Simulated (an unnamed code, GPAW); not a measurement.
## ZnCl2 (model structure) sheet: optical absorption

Aim: how much light one layer of ZnCl2 (model structure) absorbs, and at which energies. The structure is a model built here, which may or may not match a known phase. The cell is first relaxed with the unnamed code.

Method: DFT, LDA, plane-wave PAW (GPAW data sets), scalar-relativistic, RPA, optical limit, in GPAW 26.7.0.

**1. Starting point**

The cell holds 3 atoms: 1 Zn and 2 Cl. Its edges and angles: a = 3.631 Å, b = 3.631 Å, c = 29.289 Å, α = 90.0°, β = 90.0°, γ = 60.0°. All Cd replaced by Zn in a single layer of CdCl2. Vacuum lies along c. The height across the vacuum is the one that the program set for its solve, not the one typed.

Structure file:

```cif
data_structure
_symmetry_space_group_name_H-M 'P 1'
_symmetry_Int_Tables_number 1
_cell_length_a 3.6309
_cell_length_b 3.6309
_cell_length_c 29.2889
_cell_angle_alpha 90.000
_cell_angle_beta 90.000
_cell_angle_gamma 60.000
_cell_volume 334.41
loop_
_atom_site_label
_atom_site_type_symbol
_atom_site_fract_x
_atom_site_fract_y
_atom_site_fract_z
_atom_site_occupancy
Zn1 Zn 0.66667 0.66667 0.32282 1
Cl2 Cl 0.00000 0.00000 0.36967 1
Cl3 Cl 0.33333 0.33333 0.27597 1
```

**2. Relaxation**

The structure was built or cut out here, so it is relaxed before any spectrum is computed.

This step: DFT, LDA, plane-wave PAW, default files, scalar-relativistic, relaxation (unnamed code).

input.yaml

```yaml
crystal:
  lattice:
    - [3.630948274, 0.0, 0.0]
    - [1.815474137, 3.1444934452, 0.0]
    - [0.0, 0.0, 18.91]
  atoms:
    - { symbol: Zn, position: [0.6666666667, 0.6666666667, 0.5] }
    - { symbol: Cl, position: [0.0, 0.0, 0.5725656] }
    - { symbol: Cl, position: [0.3333333333, 0.3333333333, 0.4274344] }
  periodic: [true, true, false]
kpoints:
  mp_grid: { grid: [7, 7, 1] }
scf:
  occupations: { method: fermi_dirac, width: 0.05 }
hamiltonian:
  xc: lda
output:
  forces: true
  stress: true
  write_density: true
  write_potential: true
  elf: true
  volumetric_format: npy
relax:
  f_tol: 0.02
  max_steps: 50
  cell: {}
```

Launch:

```sh
$ dft run input.yaml --threads 1 --pin off --max-ram 4096MiB --backend cpu --events-out ev --progress --plain --runs-dir out
```

Numbers of over 12 decimals in the logs are rounded to 6 here.

What it wrote:

```text
Warning: crystal.periodic: the lattice vector that does not repeat stood 0.000° off the slab's normal, 18.910 Å along it as the deck builds it. The run solves the slab on a vector along the normal, 29.289 Å long, with every atom where it was (on the deck's vector they left 16.17 Å outside them, and the widest stretch free of ions among them is 1.37 Å). A fractional position that the run reports is one of the run's ce [...]
crystal.periodic: the lattice vector that does not repeat stood 0.000° off the slab's normal, 18.910 Å along it as the deck builds it. The run solves the slab on a vector along the normal, 29.289 Å long, with every atom where it was (on the deck's vector they left 16.17 Å outside them, and the widest stretch free of ions among them is 1.37 Å). A fractional position that the run reports is one of the run's cell, which [...]
Engine: dft, aarch64-unknown-linux-gnu
Pseudopotentials: kind: paw
Pseudopotential: Zn, paw, valence charge 12, recommended cutoff 420 eV (normal), Zn.paw
Pseudopotential: Cl, paw, valence charge 7, recommended cutoff 420 eV (normal), Cl.paw
Functional definition: SPW92
  exchange = slater_x
  correlation = pw_c
Crystal: 3 atoms, lattice volume = 334.405 Å³
Basis set: ecut = 420 eV, 6457 PW (Γ)
Bands: 17, of which v1, the nominal top of the filled ones, is band 13 counted from 1 (12 counted from 0)
Symmetry: 12 space group operations
Space group: P-3m1 (ITA 164), of the structure as read, at distance tolerance 6.9e-5 Å
k-points: 8 of 49
Non-local potential: Zn, projectors of the file, l = 0: 2, l = 1: 2, l = 2: 3, l = 3: 1
Non-local potential: Cl, projectors of the file, l = 0: 2, l = 1: 2, l = 2: 2
PAW form: soft (Blöchl's): semilocal exchange-correlation on the pseudo side does not see the compensation charge
PAW frozen core: Zn, regenerated for the run's functional, and the local potential with it (the file was generated under x = pbe(κ = 0.804, μ = 0.219515), c = pbe(β = 0.066725))
PAW frozen core: Cl, regenerated for the run's functional, and the local potential with it (the file was generated under x = pbe(κ = 0.804, μ = 0.219515), c = pbe(β = 0.066725))
PAW one-centre angular grid: Zn, 590 points (default); XC on 64 Gauss nodes
PAW one-centre angular grid: Cl, 110 points (default); XC on 64 Gauss nodes
Initial density: superposition of atomic densities (neutral atoms: chi_scale 0, normalization atom), corrected by the library's trained network
Initial wavefunctions: pseudopotential atomic-orbital guess
Functional: x = slater, c = lda
SCF iter   1: F=—  HF=-5337.459223 eV  |F-HF|=—  |Δ(HF+E_count)|=         —  Δρ=3.70e-3  dr2=4.01e-2  ethr=1.77e-3  ⟨swp⟩=13.0  Hψ=1231  notcnv=0
preconditioner: auto → none  [insulator: Δε(μ)=4.029 eV  Ē_g=12.037 eV  σ=0.050 eV  W_gap=1.00  n_scr=16 (ndim 8)  ℏωp=10.4 eV  f_vac=0.784  D(μ)=0.00/eV (n_scr^D=0)  ε∞_Penn≈1.7]
SCF iter   2: F=—  HF=-5337.446228 eV  |F-HF|=—  |Δ(HF+E_count)|=   1.30e-2  Δρ=1.27e-3  dr2=2.68e-3  ethr=1.54e-4  ⟨swp⟩=2.4  Hψ=338  notcnv=0
SCF iter   3: F=—  HF=-5337.445569 eV  |F-HF|=—  |Δ(HF+E_count)|=   6.59e-4  Δρ=6.36e-4  dr2=7.01e-4  ethr=1.03e-5  ⟨swp⟩=3.5  Hψ=322  notcnv=0
SCF iter   4: F=—  HF=-5337.445472 eV  |F-HF|=—  |Δ(HF+E_count)|=   9.75e-5  Δρ=1.38e-4  dr2=9.58e-5  ethr=2.70e-6  ⟨swp⟩=2.1  Hψ=241  notcnv=0
SCF iter   5: F=—  HF=-5337.445422 eV  |F-HF|=—  |Δ(HF+E_count)|=   5.03e-5  Δρ=2.27e-5  dr2=2.76e-6  ethr=3.68e-7  ⟨swp⟩=3.0  Hψ=309  notcnv=0
SCF iter   6: F=—  HF=-5337.445421 eV  |F-HF|=—  |Δ(HF+E_count)|=   1.75e-7  Δρ=1.44e-5  dr2=1.23e-6  ethr=1.06e-8  ⟨swp⟩=2.8  Hψ=274  notcnv=0
SCF iter   7: F=—  HF=-5337.445421 eV  |F-HF|=—  |Δ(HF+E_count)|=   3.65e-7  Δρ=4.36e-6  dr2=1.53e-7  ethr=4.72e-9  ⟨swp⟩=2.9  Hψ=279  notcnv=0
SCF iter   8: F=-5337.445421 eV  HF=-5337.445421 eV  |F-HF|=4.48e-9  |Δ(HF+E_count)|=   3.39e-8  Δρ=1.07e-6  dr2=5.60e-9  ethr=3.85e-10  ⟨swp⟩=12.1  Hψ=1218  notcnv=0
SCF 1 converged in 8 iterations: F = -5337.445421 eV  dr2 = 5.60e-9
  greatest PAW one-centre occupation: 0.991 electrons in one spin orbital (limit 2), on the Zn atom at site 0 (counted from 0), in its partial waves of l = 2
relax step   1: F+E_penalty+E_count = -5337.44542104 eV  Δ(F+E_penalty+E_count) = +0.000e0 eV  max|allowed force component| = 6.435e-1 eV/Å  Δτ_max = 0.0000 Å  P = -3.768 N/m  Ω = 334.405 Å³  fix = [c, alpha, beta]  reactions: c -0.000 N/m  (8 SCF iters, dr2 threshold 1.00e-7 eV, accepted)
Crystal: 3 atoms, lattice volume = 322.920 Å³
Basis set: ecut = 420 eV, 6259 PW (Γ)
Initial density: handed on by an earlier stage of this run
Initial wavefunctions: those handed on with the density
iter 1 solved again at ethr=2.97e-5 eV; its pass at ethr=3.10e-3 eV (dr2=7.71e-3 eV) is discarded
SCF iter   1: F=—  HF=-5337.559214 eV  |F-HF|=—  |Δ(HF+E_count)|=         —  Δρ=1.30e-3  dr2=7.72e-3  ethr=2.97e-5  ⟨swp⟩=3.1  Hψ=1153  notcnv=0
preconditioner: auto → none  [insulator: Δε(μ)=4.460 eV  Ē_g=12.389 eV  σ=0.050 eV  W_gap=1.00  n_scr=16 (ndim 8)  ℏωp=10.5 eV  f_vac=0.786  D(μ)=0.00/eV (n_scr^D=0)  ε∞_Penn≈1.7]
SCF iter   2: F=—  HF=-5337.557402 eV  |F-HF|=—  |Δ(HF+E_count)|=   1.81e-3  Δρ=7.04e-4  dr2=1.80e-3  ethr=2.97e-5  ⟨swp⟩=2.6  Hψ=250  notcnv=0
SCF iter   3: F=—  HF=-5337.556943 eV  |F-HF|=—  |Δ(HF+E_count)|=   4.59e-4  Δρ=3.13e-4  dr2=1.88e-4  ethr=6.93e-6  ⟨swp⟩=2.8  Hψ=238  notcnv=0
SCF iter   4: F=—  HF=-5337.556886 eV  |F-HF|=—  |Δ(HF+E_count)|=   5.77e-5  Δρ=1.51e-4  dr2=3.47e-5  ethr=7.24e-7  ⟨swp⟩=3.0  Hψ=281  notcnv=0
SCF iter   5: F=—  HF=-5337.556876 eV  |F-HF|=—  |Δ(HF+E_count)|=   9.69e-6  Δρ=2.78e-5  dr2=8.12e-7  ethr=1.34e-7  ⟨swp⟩=2.4  Hψ=254  notcnv=0
SCF iter   6: F=-5337.556876 eV  HF=-5337.556876 eV  |F-HF|=1.44e-8  |Δ(HF+E_count)|=   4.69e-9  Δρ=8.98e-6  dr2=9.67e-8  ethr=1.15e-9  ⟨swp⟩=13.6  Hψ=1408  notcnv=0
SCF 2 converged in 6 iterations: F = -5337.556876 eV  dr2 = 9.67e-8
relax step   2: F+E_penalty+E_count = -5337.55687580 eV  Δ(F+E_penalty+E_count) = -1.115e-1 eV  max|allowed force component| = 3.844e-2 eV/Å  Δτ_max = 0.0596 Å  P = -1.733 N/m  Ω = 322.920 Å³  energy of the carried Pulay correction = +3.773e-4 eV  fix = [c, alpha, beta]  reactions: c -0.000 N/m  (6 SCF iters, dr2 threshold 3.00e-7 eV, accepted)
Crystal: 3 atoms, lattice volume = 308.895 Å³
Basis set: ecut = 420 eV, 5983 PW (Γ)
iter 1 solved again at ethr=6.90e-6 eV; its pass at ethr=3.10e-3 eV (dr2=1.80e-3 eV) is discarded
SCF iter   1: F=—  HF=-5337.587147 eV  |F-HF|=—  |Δ(HF+E_count)|=         —  Δρ=7.75e-4  dr2=1.93e-3  ethr=6.90e-6  ⟨swp⟩=3.8  Hψ=1271  notcnv=0
preconditioner: auto → none  [insulator: Δε(μ)=4.694 eV  Ē_g=12.519 eV  σ=0.050 eV  W_gap=1.00  n_scr=16 (ndim 8)  ℏωp=10.8 eV  f_vac=0.785  D(μ)=0.00/eV (n_scr^D=0)  ε∞_Penn≈1.7]
SCF iter   2: F=—  HF=-5337.586475 eV  |F-HF|=—  |Δ(HF+E_count)|=   6.72e-4  Δρ=3.10e-4  dr2=2.07e-4  ethr=6.90e-6  ⟨swp⟩=2.5  Hψ=239  notcnv=0
SCF iter   3: F=—  HF=-5337.586413 eV  |F-HF|=—  |Δ(HF+E_count)|=   6.16e-5  Δρ=1.21e-4  dr2=5.50e-5  ethr=7.98e-7  ⟨swp⟩=3.2  Hψ=306  notcnv=0
SCF iter   4: F=—  HF=-5337.586397 eV  |F-HF|=—  |Δ(HF+E_count)|=   1.65e-5  Δρ=6.04e-5  dr2=9.20e-6  ethr=2.11e-7  ⟨swp⟩=2.4  Hψ=238  notcnv=0
SCF iter   5: F=—  HF=-5337.586394 eV  |F-HF|=—  |Δ(HF+E_count)|=   2.53e-6  Δρ=1.60e-5  dr2=3.53e-7  ethr=3.54e-8  ⟨swp⟩=3.8  Hψ=330  notcnv=0
SCF iter   6: F=-5337.586394 eV  HF=-5337.586394 eV  |F-HF|=2.85e-8  |Δ(HF+E_count)|=   1.16e-8  Δρ=3.47e-6  dr2=2.23e-8  ethr=1.15e-9  ⟨swp⟩=12.8  Hψ=1291  notcnv=0
SCF 3 converged in 6 iterations: F = -5337.586394 eV  dr2 = 2.23e-8
relax step   3: F+E_penalty+E_count = -5337.58639412 eV  Δ(F+E_penalty+E_count) = -2.952e-2 eV  max|allowed force component| = 1.204e-1 eV/Å  Δτ_max = 0.0140 Å  P = -0.073 N/m  Ω = 308.895 Å³  energy of the carried Pulay correction = +8.564e-4 eV  fix = [c, alpha, beta]  reactions: c -0.000 N/m  (6 SCF iters, dr2 threshold 3.00e-7 eV, accepted)
[...]
relax step   4: F+E_penalty+E_count = -5337.58928572 eV  Δ(F+E_penalty+E_count) = -2.892e-3 eV  max|allowed force component| = 2.205e-2 eV/Å  Δτ_max = 0.0185 Å  P = +0.026 N/m  Ω = 305.902 Å³  energy of the carried Pulay correction = +9.613e-4 eV  fix = [c, alpha, beta]  reactions: c +0.000 N/m  (5 SCF iters, dr2 threshold 3.00e-7 eV, accepted)
[...]
relax step   5: F+E_penalty+E_count = -5337.58935467 eV  Δ(F+E_penalty+E_count) = -6.895e-5 eV  max|allowed force component| = 3.247e-4 eV/Å  Δτ_max = 0.0031 Å  P = -0.002 N/m  Ω = 305.698 Å³  energy of the carried Pulay correction = +9.685e-4 eV  fix = [c, alpha, beta]  reactions: c -0.000 N/m  (5 SCF iters, dr2 threshold 3.04e-8 eV, accepted)
Initial wavefunctions: pseudopotential atomic-orbital guess (no wavefunctions were taken with the density)
iter 1 solved again at ethr=4.16e-6 eV; its pass at ethr=3.10e-3 eV (dr2=1.08e-3 eV) is discarded
SCF iter   1: F=—  HF=-5337.588473 eV  |F-HF|=—  |Δ(HF+E_count)|=         —  Δρ=4.26e-5  dr2=1.25e-6  ethr=4.16e-6  ⟨swp⟩=4.0  Hψ=1782  notcnv=0
eigensolver tolerance schedule: the retry pair's looser diagonalisation over-reported the residual by 864.84 of it (diagonalisation noise at an unbounded share of the residual, at the tolerance the schedule requests for it); recorded, not acted on — ethr = c·dr2/N_el stays at c = 1.0e-1
preconditioner: auto → none  [insulator: Δε(μ)=4.654 eV  Ē_g=12.482 eV  σ=0.050 eV  W_gap=1.00  n_scr=16 (ndim 8)  ℏωp=10.8 eV  f_vac=0.784  D(μ)=0.00/eV (n_scr^D=0)  ε∞_Penn≈1.8]
SCF iter   2: F=—  HF=-5337.588456 eV  |F-HF|=—  |Δ(HF+E_count)|=   1.67e-5  Δρ=4.14e-5  dr2=2.19e-6  ethr=4.81e-9  ⟨swp⟩=3.9  Hψ=388  notcnv=0
SCF iter   3: F=—  HF=-5337.588456 eV  |F-HF|=—  |Δ(HF+E_count)|=   2.09e-7  Δρ=1.31e-5  dr2=4.22e-7  ethr=4.81e-9  ⟨swp⟩=2.0  Hψ=224  notcnv=0
SCF iter   4: F=—  HF=-5337.588456 eV  |F-HF|=—  |Δ(HF+E_count)|=   3.66e-7  Δρ=2.83e-6  dr2=4.44e-8  ethr=1.62e-9  ⟨swp⟩=2.9  Hψ=280  notcnv=0
SCF iter   5: F=—  HF=-5337.588456 eV  |F-HF|=—  |Δ(HF+E_count)|=   1.24e-8  Δρ=8.53e-7  dr2=6.85e-10  ethr=1.71e-10  ⟨swp⟩=3.0  Hψ=257  notcnv=0
SCF iter   6: F=—  HF=-5337.588456 eV  |F-HF|=—  |Δ(HF+E_count)|=  1.68e-10  Δρ=2.60e-7  dr2=5.96e-11  ethr=2.64e-12  ⟨swp⟩=2.9  Hψ=296  notcnv=0
SCF iter   7: F=-5337.588456 eV  HF=-5337.588456 eV  |F-HF|=2.00e-11  |Δ(HF+E_count)|=  3.27e-11  Δρ=5.17e-8  dr2=1.85e-12  ethr=1.00e-12  ⟨swp⟩=11.5  Hψ=1061  notcnv=0
SCF 6 converged in 7 iterations: F = -5337.588456 eV  dr2 = 1.85e-12
relax step   6: F+E_penalty+E_count = -5337.58845569 eV  Δ(F+E_penalty+E_count) = +8.990e-4 eV  max|allowed force component| = 1.723e-4 eV/Å  Δτ_max = 0.0000 Å  P = -0.005 N/m  Ω = 305.698 Å³  fix = [c, alpha, beta]  reactions: c -0.000 N/m  stress off target by 4.85e-3 N/m on what of the cell is left free  SCF on the basis re-selected at this cell (its energy is not comparable with the rows above)  (7 SCF iters)
basis re-selected at this cell: Δ(F+E_penalty+E_count) = +8.990e-4 eV, ΔP = -0.003 N/m vs the last step (what re-selecting the basis moved, of the pressure what is left beyond the Pulay correction that the steps carried, after the strain that the cell walked since its last selection, with what the two solves' SCF thresholds leave and, on support functions, any second-order correction that the steps lacked; it is no measure of the basis error at this ecutwfc). The dense FFT grid was sized anew with the basis: this SCF ran on 24×24×200 points, the steps before it on 25×25×200, so part of this shift can come from that change (see relax.cell in the input reference). [rest of the remark cut]
WARN: The output density's exchange-correlation potential varies sharply where the density is thin. Do not read a vacuum level from v_tot or v_xc, or from such a field of the output density. On a cell that repeats whose density bears no net charge and no dipole along the vacuum's axis use v_es (v_loc + v_h of the components); under efield.dipole_correction with no amplitude use v_es + v_field, which holds any externa [...]
SCF converged after 7 iterations
Free energy (F): -5337.588456 eV
Harris-Foulkes:  -5337.588456 eV  (|F-HF|=2.00e-11)
Internal energy: -5337.588456 eV  (E = F + TS)
E sigma→0 (E₀):  -5337.588456 eV
Fermi energy:    -5.485360 eV
--- Per-component energies (eV) ---
  E_band       = -330.748618
  E_kinetic    = 454.453021
  E_local      = -37702.224421  (includes V_loc(G=0)·N_el)
  E_nonlocal   = 682.202921
  E_hartree    = 18466.003416
  E_xc         = -346.292499
  E_vxc        = -295.200723  (∫ρ·V_xc dr)
  E_paw        = -3011.163332  (= ΣΔE_a)
  E_vpaw       = -401.986096  (= ΣTr[D̂ρ^β])
  E_aug_tail   = -0.000173  (compensation charges beyond the density's cutoff)
  E_ewald      = 16117.494487
  E_core_change = 1.938125  (= ΣΔE_core)
  E_smearing   = -0.000000  (= −TS)
  E_closure    = -0.000000  (closes the sum)
  Σ components = -5337.588456   (vs F -5337.588456, Δ=0.00e0)
--- Forces (eV/Å), atoms counted from 1 ---
  atom   1  Zn     0.00000000     0.00000000     0.00000000
  atom   2  Cl     0.00000000     0.00000000     0.00017228
  atom   3  Cl    -0.00000000    -0.00000000    -0.00017228
  max |Σ_I F_I| component: 4.63e-17 eV/Å
--- 2D stress c σ (N/m, compression-positive) ---
       -0.004846       0.000000      -0.000000
        0.000000      -0.004846      -0.000000
       -0.000000      -0.000000      -0.000000
  P = ½ c Tr σ = -0.0048 N/m
--- Band table (eV; the first three rows and the last of 8) ---
  k-point 0: bands = [... 9 lower, -8.3504, -8.3504, -7.8297, -7.8297, -3.1760, -1.4932 (-1.4932°), -0.3418, -0.1841]
  k-point 1: bands = [... 9 lower, -8.7104, -8.6366, -8.4404, -7.8428, -2.5376, -0.7432 (-0.7432°), -0.1217, -0.0606]
  k-point 2: bands = [... 9 lower, -9.3929, -9.1962, -8.4261, -7.9157, -2.4907, -0.6190 (-0.6189°), 0.5871, 0.8897]
  k-point 7: bands = [... 9 lower, -10.6001, -10.0209, -8.5674, -8.2412, -2.3480, 0.6643, 1.0323, 2.3022]
  ° read free of the cell's end (the report's vacuum.weakly_bound_levels)
--- Relaxed structure (5 steps of the walk, 5 accepted, 1 SCFs on fresh bases) ---
  F+E_penalty+E_count = -5337.58845569 eV   max|allowed force component| = 1.723e-4 eV/Å   (the final SCF, on the basis selected at the relaxed cell)
  cell:  # Å, volume = 305.6980 Å³
    - [3.471600, 0, 0]
    - [1.735800, 3.006494, 0]
    - [0, 0, 29.288861984]
  atoms:
    - { symbol: Zn, position: [0.666667, 0.666667, 0.322819] }
    - { symbol: Cl, position: [-2.4609171619772584e-19, 0, 0.368846] }
    - { symbol: Cl, position: [0.333333, 0.333333, 0.276792] }
```

Run time: 14 s. Hardware: 1 thread of Arm Neoverse V2, shared host; peak memory 0.43 GiB.

With the open boundary the program solves in a cell lengthened to 29.3 Å along the normal; volumes below are of that cell.

Step by step:

| step | energy less that of the first step (eV) | largest force component (eV/Å) | volume (Å³) |
| --- | --- | --- | --- |
| 1 | 0.0000 | 0.6435 | 334.41 |
| 2 | -0.1115 | 0.0384 | 322.92 |
| 3 | -0.1410 | 0.1204 | 308.89 |
| 4 | -0.1439 | 0.0220 | 305.90 |
| 5 | -0.1439 | 0.0003 | 305.70 |
| 6* | -0.1430 | 0.0002 | 305.70 |

Relaxation steps marked * repeat the geometry before them on a plane-wave basis chosen anew for their cell, so energy and pressure can jump there.

The run keeps the 12 symmetry operations that it works with, so distortions that break them were not tested.

| cell as run | before | after | change |
| --- | --- | --- | --- |
| a (Å) | 3.631 | 3.472 | -4.4 % |
| b (Å) | 3.631 | 3.472 | -4.4 % |

The atoms that moved most (Å, along periodic axes as changes of fractional coordinates times the final cell, across vacuum about the mean position):

| atom | dx | dy | dz | length |
| --- | --- | --- | --- | --- |
| Cl3 | 0.000 | 0.000 | 0.024 | 0.024 |
| Cl2 | 0.000 | 0.000 | -0.024 | 0.024 |

Final coordinates:

```
Zn Cl
1.0
     3.47160    0.00000    0.00000
     1.73580    3.00649    0.00000
     0.00000    0.00000   29.28886
Zn Cl
1 2
Direct
  0.66667 0.66667 0.32282
  0.00000 0.00000 0.36885
  0.33333 0.33333 0.27679
```

The relaxation ends with a largest force component of 1.7e-4 eV/Å.

(Part 1 of 2 ends here.)

[Machine, clock and banner lines and Python warnings are left out of the logs.]

[Logs are printed without paths, hosts, clocks, repeated set-up lines and the standing remarks that a program may print on its own settings, such as how far it seeks lower states.]

[Hosts, paths, dates, database ids (printed as entryN), source tags and the programs' standing remarks are cut or masked in the printed files.]
